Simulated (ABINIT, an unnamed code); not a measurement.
Planning a run of ABINIT 10.8.3 on Sr2TaGaO6 (I4/m). The input:

```
acell 3*1.0 Angstrom
rprim 
  -2.787695000000 2.787695000000 3.947450000000
  2.787695000000 -2.787695000000 3.947450000000
  2.787695000000 2.787695000000 -3.947450000000
ntypat 4
znucl 38 73 31 8
natom 10
typat 1 1 2 3 4 4 4 4 4 4
xred 
  0.750000000000 0.250000000000 0.500000000000
  0.250000000000 0.750000000000 0.500000000000
  0.500000000000 0.500000000000 0.000000000000
  0.000000000000 0.000000000000 0.000000000000
  0.249900000000 0.249900000000 0.000000000000
  0.750100000000 0.750100000000 0.000000000000
  0.232700000000 0.267100000000 0.499800000000
  0.267100000000 0.767300000000 0.034400000000
  0.767300000000 0.732900000000 0.500200000000
  0.732900000000 0.232700000000 0.965600000000
pp_dirpath "pseudos"
pseudos "Sr.upf, Ta.upf, Ga.upf, O.upf"
ecut 62
ngkpt 2 2 2
nshiftk 1
shiftk 0 0 0
kptopt 1
chksymbreak 0
istwfk *1
occopt 1
irdwfk 1
optdriver 3
nband 251
ecuteps 6.5
inclvkb 2
awtr 1
symchi 1
indata_prefix "in"
outdata_prefix "out"
tmpdata_prefix "tmp"
```

```sh
OMP_NUM_THREADS=1 mpirun -n 16 abinit run.abi > log
```

**Question.** Estimate wall time and host memory on 16 MPI ranks of Arm Neoverse V2, shared host.

It took 2.8 min; on shared hardware allow 85 s to 5.7 min. Peak host memory was 32 GiB.

[Paths, hosts, dates, memory and timing lines, banners, echoed tables and standing remarks are left out of the program output.]

[Logs are printed without paths, hosts, clocks, repeated set-up lines and the standing remarks that a program may print on its own settings, such as how far it seeks lower states.]

[Runs of the session that timed out or met a known fault of the program may be left out.]

[Hosts, paths, dates, database ids (printed as entryN), source tags and the programs' standing remarks are cut or masked in the printed files.]

[G0W0 gaps are taken among the corrected bands and points alone; a level outside them can change the order at an edge.]

[Where the unnamed code stands beside ABINIT at settings called matched, ABINIT's density can come from a denser mesh and the files from another edition; pairs whose starting gaps differed by over 0.03 eV were left out, so agreement reads better than it is.]
